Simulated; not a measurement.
# SrAs2Pt2 (P4/nmm): ballistic conductance

Aim: how many channels does SrAs2Pt2 (P4/nmm) offer at the Fermi level along one axis?

Calculated with an electronic-structure code; plane-wave DFT, LDA, PAW files; ballistic transport by layer matching (Landauer), zero bias.

## 1. Starting point

The structure is tetragonal, space group P4/nmm (No. 129). The conventional cell has a = 4.543 Å, b = 4.543 Å, c = 9.994 Å, α = 90.00°, β = 90.00°, γ = 90.00°. Nearest to Sr lie 9 As at 3.36 to 3.80 Å and 9 Pt at 3.39 to 3.66 Å. Nearest to As lie 5 Pt at 2.53 to 2.61 Å and 5 Sr at 3.44 to 3.80 Å. As has 4 Pt at 2.56 Å and 4 As at 3.21 Å and 4 Sr at 3.36 Å nearest. Nearest to Pt lie 4 As at 2.61 Å and 4 Pt at 3.21 Å and 4 Sr at 3.39 Å. Pt has 5 As at 2.53 to 2.56 Å and 5 Sr at 3.46 to 3.66 Å nearest. Farther neighbours are not listed.

## 2. Ground state

A single point of the primitive cell comes first: the pressure and the density of states show where the cell and the Fermi level stand.

The input, input.yaml:

```yaml
crystal:
  lattice:
    - [4.543221, 0.0, 0.0]
    - [0.0, 4.543221, 0.0]
    - [0.0, 0.0, 9.994435]
  atoms:
    - { symbol: Sr, position: [0.0, 0.5, 0.251879] }
    - { symbol: Sr, position: [0.5, 0.0, 0.748121] }
    - { symbol: As, position: [0.0, 0.5, 0.871535] }
    - { symbol: As, position: [0.5, 0.0, 0.128465] }
    - { symbol: As, position: [0.5, 0.5, 0.5] }
    - { symbol: As, position: [0.0, 0.0, 0.5] }
    - { symbol: Pt, position: [0.5, 0.5, 0.0] }
    - { symbol: Pt, position: [0.0, 0.0, 0.0] }
    - { symbol: Pt, position: [0.0, 0.5, 0.618411] }
    - { symbol: Pt, position: [0.5, 0.0, 0.381589] }
hamiltonian:
  xc: lda
scf:
  occupations: { method: fermi_dirac, width: 0.1 }
kpoints:
  mp_grid: { grid: [9, 9, 4] }
output:
  dos: { projected: false, e_range: [-8, 6], de: 0.05 }
  forces: true
  stress: true
  write_potential: true
  write_density: true
  volumetric_format: npy
  elf: true
```

The run is started by

```
dft run input.yaml --threads 2 --pin off --max-ram 4096MiB --backend cpu --events-out ev --progress --plain --runs-dir out
```

Numbers of over 12 decimals in the logs are rounded to 6 here.

Output:

```text
Engine: dft, aarch64-unknown-linux-gnu
Pseudopotentials: kind: paw
Pseudopotential: Sr, paw, valence charge 10, recommended cutoff 420 eV (normal), Sr.paw
Pseudopotential: As, paw, valence charge 15, recommended cutoff 420 eV (normal), As.paw
Pseudopotential: Pt, paw, valence charge 18, recommended cutoff 420 eV (normal), Pt.paw
Functional definition: SPW92
  exchange = slater_x
  correlation = pw_c
Crystal: 10 atoms, lattice volume = 206.294 Å³
Basis set: ecut = 420 eV, 4033 PW (Γ)
Bands: 92, of which v1, the nominal top of the filled ones, is band 76 counted from 1 (75 counted from 0)
Symmetry: 16 space group operations
Space group: P4/nmm (ITA 129), of the structure as read, at distance tolerance 5.9e-5 Å
k-points: 45 of 324
Non-local potential: Sr, projectors of the file, l = 0: 3, l = 1: 2, l = 2: 2
Non-local potential: As, projectors of the file, l = 0: 2, l = 1: 2, l = 2: 3, l = 3: 1
Non-local potential: Pt, projectors of the file, l = 0: 3, l = 1: 2, l = 2: 2, l = 3: 1
PAW form: soft (Blöchl's): semilocal exchange-correlation on the pseudo side does not see the compensation charge
PAW frozen core: Sr, regenerated for the run's functional, and the local potential with it (the file was generated under x = pbe(κ = 0.804, μ = 0.219515), c = pbe(β = 0.066725))
PAW frozen core: As, regenerated for the run's functional, and the local potential with it (the file was generated under x = pbe(κ = 0.804, μ = 0.219515), c = pbe(β = 0.066725))
PAW frozen core: Pt, regenerated for the run's functional, and the local potential with it (the file was generated under x = pbe(κ = 0.804, μ = 0.219515), c = pbe(β = 0.066725))
PAW one-centre angular grid: Sr, 110 points (default); XC on 64 Gauss nodes
PAW one-centre angular grid: As, 590 points (default); XC on 64 Gauss nodes
PAW one-centre angular grid: Pt, 590 points (default); XC on 64 Gauss nodes
Initial density: superposition of atomic densities (neutral atoms: chi_scale 0, normalization atom), corrected by the library's trained network
Initial wavefunctions: pseudopotential atomic-orbital guess
Functional: x = slater, c = lda
SCF iter   1: F=—  HF=-74970.983025 eV  |F-HF|=—  |Δ(HF+E_count)|=         —  Δρ=5.40e-3  dr2=3.23e-2  ethr=1.77e-3  ⟨swp⟩=6.7  Hψ=16351  notcnv=0  defer=120
preconditioner: auto → Kerker (q_TF=auto, 2.593 Å⁻¹)  [metal: Δε(μ)=0.038 eV  Ē_g=9.854 eV  σ=0.100 eV  W_gap=0.09  n_scr=56 (ndim 8)  ℏωp=22.5 eV  f_vac=0.001  D(μ)=5.82/eV (n_scr^D=38)]
SCF iter   2: F=—  HF=-74970.985320 eV  |F-HF|=—  |Δ(HF+E_count)|=   2.29e-3  Δρ=3.00e-3  dr2=1.36e-2  ethr=2.13e-5  ⟨swp⟩=2.6  Hψ=7550  notcnv=0  defer=135
SCF iter   3: F=—  HF=-74970.983027 eV  |F-HF|=—  |Δ(HF+E_count)|=   2.29e-3  Δρ=8.11e-4  dr2=4.01e-3  ethr=8.96e-6  ⟨swp⟩=1.2  Hψ=4153  notcnv=0  defer=135
SCF iter   4: F=—  HF=-74970.982503 eV  |F-HF|=—  |Δ(HF+E_count)|=   5.24e-4  Δρ=2.60e-4  dr2=8.26e-4  ethr=2.64e-6  ⟨swp⟩=1.0  Hψ=3948  notcnv=0  defer=135
SCF iter   5: F=—  HF=-74970.982418 eV  |F-HF|=—  |Δ(HF+E_count)|=   8.53e-5  Δρ=1.05e-4  dr2=8.43e-5  ethr=5.43e-7  ⟨swp⟩=2.0  Hψ=5877  notcnv=0  defer=135
SCF iter   6: F=—  HF=-74970.982748 eV  |F-HF|=—  |Δ(HF+E_count)|=   3.30e-4  Δρ=5.34e-5  dr2=1.64e-5  ethr=5.55e-8  ⟨swp⟩=2.0  Hψ=6629  notcnv=0  defer=135
SCF iter   7: F=—  HF=-74970.982746 eV  |F-HF|=—  |Δ(HF+E_count)|=   2.06e-6  Δρ=1.41e-5  dr2=7.49e-7  ethr=1.08e-8  ⟨swp⟩=1.7  Hψ=4333  notcnv=0  defer=135
SCF iter   8: F=-74970.982746 eV  HF=-74970.982746 eV  |F-HF|=5.13e-8  |Δ(HF+E_count)|=   4.45e-8  Δρ=4.18e-6  dr2=7.05e-8  ethr=6.58e-11  ⟨swp⟩=13.3  Hψ=31406  notcnv=0
SCF 1 converged in 8 iterations: F = -74970.982746 eV  dr2 = 7.05e-8
  greatest PAW one-centre occupation: 1.000 electrons in one spin orbital (limit 2), on the Pt atom at site 9 (counted from 0), in its partial waves of l = 0
SCF converged after 8 iterations
Free energy (F): -74970.982746 eV
Harris-Foulkes:  -74970.982746 eV  (|F-HF|=5.13e-8)
Internal energy: -74970.796243 eV  (E = F + TS)
E sigma→0 (E₀):  -74970.889495 eV
Entropy (-TS):   -0.186503 eV (-18.650 meV/atom)
Fermi energy:    13.787396 eV
--- Per-component energies (eV) ---
  E_band       = -2026.924825
  E_kinetic    = 3462.041670
  E_local      = -17116.847699  (includes V_loc(G=0)·N_el)
  E_nonlocal   = -1417.347064
  E_hartree    = 7634.637725
  E_xc         = -1701.774173
  E_vxc        = -1854.664775  (∫ρ·V_xc dr)
  E_paw        = -48925.414406  (= ΣΔE_a)
  E_vpaw       = -369.362016  (= ΣTr[D̂ρ^β])
  E_aug_tail   = 0.000737  (compensation charges beyond the density's cutoff)
  E_ewald      = -16916.837702
  E_core_change = 10.744669  (= ΣΔE_core)
  E_smearing   = -0.186503  (= −TS)
  E_closure    = 0.000000  (closes the sum)
  Σ components = -74970.982746   (vs F -74970.982746, Δ=0.00e0)
--- Forces (eV/Å), atoms counted from 1 ---
  atom   1  Sr    -0.00000000     0.00000000    -0.08061961
  atom   2  Sr    -0.00000000     0.00000000     0.08061961
  atom   3  As     0.00000000     0.00000000     0.17199450
  atom   4  As     0.00000000     0.00000000    -0.17199450
  atom   5  As     0.00000000     0.00000000     0.00000000
  atom   6  As     0.00000000     0.00000000    -0.00000000
  atom   7  Pt     0.00000000     0.00000000    -0.00000000
  atom   8  Pt     0.00000000     0.00000000    -0.00000000
  atom   9  Pt     0.00000000     0.00000000    -0.11502594
  atom  10  Pt     0.00000000     0.00000000     0.11502594
  max |Σ_I F_I| component: 6.94e-17 eV/Å
--- Stress (GPa, compression-positive) ---
       -8.054792       0.000000       0.000000
        0.000000      -8.054792       0.000000
        0.000000       0.000000      -7.566707
  P = ⅓ Tr σ = -7.8921 GPa (-78.921 kbar)
--- Band table (eV; the first three rows and the last of 45) ---
  k-point 0: bands = [... 72 lower, 12.8125, 12.8125, 14.2491, 14.6930, 14.6930, 14.8567, 15.0637, 15.5418, ... 12 higher]
  k-point 1: bands = [... 72 lower, 12.6438, 12.7772, 13.9810, 14.8182, 14.9729, 14.9729, 15.2079, 15.4666, ... 12 higher]
  k-point 2: bands = [... 72 lower, 12.7772, 13.1304, 13.3507, 14.7954, 15.4083, 15.4097, 15.4097, 15.4230, ... 12 higher]
  k-point 44: bands = [... 72 lower, 11.9204, 12.1100, 12.7961, 12.8376, 12.9768, 13.0425, 16.5779, 16.6545, ... 12 higher]
```

Run time: 29 s. Hardware: 2 threads of Arm Neoverse V2, shared host; peak memory 0.86 GiB.

Numbers from this step:

* free energy: -74970.9827 eV
* energy at zero smearing: -74970.8895 eV
* Fermi energy: 13.79 eV
* pressure: -7.892 GPa

The density of states has structure finer than the step of the table below, so its rows give means over 0.25 eV, whole bins alone (the curve runs from -8 to 3.1 eV). Peaks (eV: height): -5.850: 9.75, -4.950: 13.7, -4.650: 16.0, -3.450: 21.2, -3.250: 22.3, -3.000: 22.7, -2.700: 19.5.

Cut short of the highest computed levels, where the bands run out. Table of density of states by energy, zero at the Fermi level; means over each step:

energy (eV), density of states (states/eV a cell) and a bar:
```
    -7.25        0.0 
    -7.00        0.0 
    -6.75        1.4 ###
    -6.50        2.1 ####
    -6.25        4.9 #########
    -6.00        6.5 ############
    -5.75        7.3 #############
    -5.50        6.7 ############
    -5.25        5.6 ##########
    -5.00        8.5 ###############
    -4.75       13.4 ########################
    -4.50       14.1 ##########################
    -4.25       11.2 ####################
    -4.00        6.5 ############
    -3.75        5.0 #########
    -3.50       12.7 #######################
    -3.25       16.1 #############################
    -3.00       16.5 ##############################
    -2.75       16.6 ##############################
    -2.50       11.7 #####################
    -2.25        7.2 #############
    -2.00        6.5 ############
    -1.75        6.8 ############
    -1.50        4.8 #########
    -1.25        4.4 ########
    -1.00        6.2 ###########
    -0.75        6.3 ###########
    -0.50        6.5 ############
    -0.25        5.5 ##########
     0.00        6.3 ###########
     0.25        3.8 #######
     0.50        2.6 #####
     0.75        2.6 #####
     1.00        4.2 ########
     1.25        3.8 #######
     1.50        2.8 #####
     1.75        2.8 #####
     2.00        5.0 #########
     2.25        5.9 ###########
     2.50        4.5 ########
     2.75        4.5 ########
```

ELF in the ac plane at fractional y = 0.000, with atoms of Sr and As and Pt within 0.2 Å of it. It is the smooth field of the valence electrons, not physical close to the nuclei.

Values, 24 rows by 14 columns, each cell a mean:
```
0.67 0.63 0.48 0.30 0.26 0.22 0.18 0.18 0.19 0.23 0.27 0.36 0.55 0.65
0.54 0.48 0.37 0.32 0.25 0.14 0.07 0.06 0.09 0.18 0.28 0.33 0.41 0.51
0.35 0.35 0.34 0.26 0.14 0.08 0.10 0.11 0.08 0.09 0.18 0.31 0.35 0.35
0.30 0.28 0.22 0.11 0.16 0.42 0.63 0.67 0.57 0.30 0.11 0.14 0.25 0.29
0.15 0.12 0.06 0.14 0.54 0.82 0.79 0.74 0.83 0.75 0.37 0.07 0.08 0.13
0.05 0.04 0.03 0.28 0.75 0.82 0.37 0.15 0.60 0.84 0.61 0.10 0.03 0.04
0.07 0.05 0.04 0.23 0.71 0.83 0.54 0.38 0.70 0.83 0.55 0.08 0.04 0.06
0.23 0.18 0.09 0.09 0.38 0.74 0.83 0.83 0.82 0.63 0.24 0.06 0.12 0.21
0.53 0.47 0.31 0.11 0.08 0.22 0.40 0.45 0.34 0.15 0.07 0.18 0.38 0.51
0.66 0.63 0.55 0.33 0.14 0.07 0.08 0.08 0.07 0.09 0.19 0.44 0.59 0.65
0.44 0.55 0.60 0.48 0.31 0.23 0.25 0.26 0.24 0.24 0.37 0.55 0.60 0.50
0.26 0.32 0.57 0.54 0.40 0.32 0.34 0.34 0.33 0.34 0.45 0.58 0.48 0.24
0.26 0.41 0.61 0.54 0.37 0.34 0.40 0.42 0.38 0.33 0.42 0.60 0.55 0.32
0.61 0.64 0.62 0.43 0.34 0.50 0.63 0.64 0.59 0.42 0.34 0.53 0.64 0.63
0.63 0.60 0.49 0.32 0.36 0.58 0.67 0.68 0.66 0.49 0.31 0.39 0.54 0.62
0.39 0.37 0.34 0.30 0.34 0.53 0.65 0.66 0.62 0.45 0.31 0.32 0.35 0.38
0.14 0.18 0.25 0.30 0.30 0.36 0.44 0.46 0.41 0.33 0.30 0.29 0.22 0.16
0.05 0.09 0.17 0.27 0.33 0.36 0.37 0.37 0.37 0.35 0.32 0.23 0.13 0.07
0.09 0.11 0.18 0.35 0.49 0.57 0.60 0.60 0.59 0.55 0.45 0.27 0.15 0.10
0.23 0.22 0.28 0.47 0.59 0.60 0.46 0.41 0.52 0.61 0.56 0.38 0.25 0.22
0.33 0.31 0.33 0.50 0.60 0.49 0.23 0.24 0.30 0.57 0.58 0.42 0.31 0.31
0.42 0.36 0.31 0.43 0.57 0.54 0.31 0.25 0.39 0.58 0.53 0.35 0.32 0.39
0.63 0.56 0.40 0.32 0.45 0.54 0.52 0.51 0.54 0.52 0.40 0.32 0.47 0.60
0.67 0.66 0.52 0.30 0.31 0.37 0.40 0.40 0.39 0.35 0.29 0.37 0.59 0.67
```
Columns run along a (4.5 Å), rows up along c (10.0 Å). Atoms in or near the plane, at fractional coordinates: Sr at (0.50, 0.75), As at (0.50, 0.13), As at (0.00, 0.50), Pt at (0.00, 0.00), Pt at (0.50, 0.38).

Electrostatic potential energy in the ac plane at fractional y = 0.000, with atoms of Sr and As and Pt within 0.2 Å of it. With pseudopotentials it is smooth inside the atoms' cores, unlike the true potential.

Values in eV, 24 rows by 14 columns, each cell a mean:
```
-65 -53 -24   7  14  16  16  16  16  16  13  -3 -37 -60
-28 -17   1  13  15  16  16  16  16  16  15   9  -6 -23
  9  11  14  15  14  13  12  11  12  14  15  15  13  10
 16  16  16  14  11   5  -2  -4   1   8  12  15  16  16
 17  16  15  11   3 -21 -52 -58 -41  -9   7  13  15  17
 17  16  14   9  -6 -52 -71 -72 -71 -31   2  11  15  16
 17  16  14   9  -3 -44 -71 -72 -67 -24   3  12  15  16
 17  16  15  12   6  -7 -29 -35 -21  -1   9  13  16  16
 14  15  15  14  12   9   6   5   7  10  13  14  15  15
  2   5  10  14  14  14  14  13  14  14  14  13   8   3
  7   0  -1  10  15  16  16  16  16  15  14   6  -3   3
 17  14  -3   6  13  14  14  13  14  14  12   0   3  17
 16   9  -4   7  10   4  -8 -12  -4   7  10   1   0  14
 -2  -2   4  10   1 -27 -51 -56 -44 -15   6   9   1  -3
 10  12  14  11  -8 -45 -68 -71 -62 -30   2  13  13  11
 16  16  16  13  -1 -33 -57 -62 -49 -19   7  15  16  16
 17  17  17  15  11  -1 -17 -22 -12   4  13  16  17  17
 17  17  17  17  15  12   9   8  10  13  16  17  17  17
 17  17  17  16  13   7   1   0   3  10  14  16  17  17
 17  17  16  14   6  -3   5   8   1  -1  10  15  17  17
 14  15  15  12   1   2  16  17  13  -2   5  14  15  15
 -5   2  10  11   3  -2  12  14   6  -3   7  12   7  -1
-50 -37 -11   8   9   2  -3  -3  -2   5  10   3 -22 -44
-71 -60 -31   4  13  13  11  10  12  13  11  -8 -44 -67
```
Columns run along a (4.5 Å; values clipped at the 3rd and 97th percentile), rows up along c (10.0 Å). Atoms in or near the plane, at fractional coordinates: Sr at (0.50, 0.75), As at (0.50, 0.13), As at (0.00, 0.50), Pt at (0.00, 0.00), Pt at (0.50, 0.38).

Valence density in the ac plane at fractional y = 0.000, with atoms of Sr and As and Pt within 0.2 Å of it. It is the smooth field of the valence electrons, not physical close to the nuclei.

Ten steps, logarithmic in the rise over the least value, from '0' (0 e/Å³) to '9' (26 e/Å³), each cell a mean:
```
77521000001367
54310000000235
21100000000012
00000122210000
00002344431000
00013444542000
00002454542000
00001344321000
10000111100000
22100000000112
65210000000136
98421111111269
87322244322258
43223567642223
11123678753111
00013577642100
00001345421000
00001122210000
00001223211000
00011367531000
11112599842111
33212478632123
66421234322256
87521111111367
```
Columns run along a (4.5 Å), rows up along c (10.0 Å). Atoms in or near the plane, at fractional coordinates: Sr at (0.50, 0.75), As at (0.50, 0.13), As at (0.00, 0.50), Pt at (0.00, 0.00), Pt at (0.50, 0.38).

The pressure of -7.9 GPa shows that this functional would shrink the cell, by an amount that the stiffness sets; the lattice is kept as given.

(Continued in part 2 of 2.)

[Logs are printed without paths, hosts, clocks, repeated set-up lines and the standing remarks that a program may print on its own settings, such as how far it seeks lower states.]

[Hosts, paths, dates, database ids (printed as entryN), source tags and the programs' standing remarks are cut or masked in the printed files.]
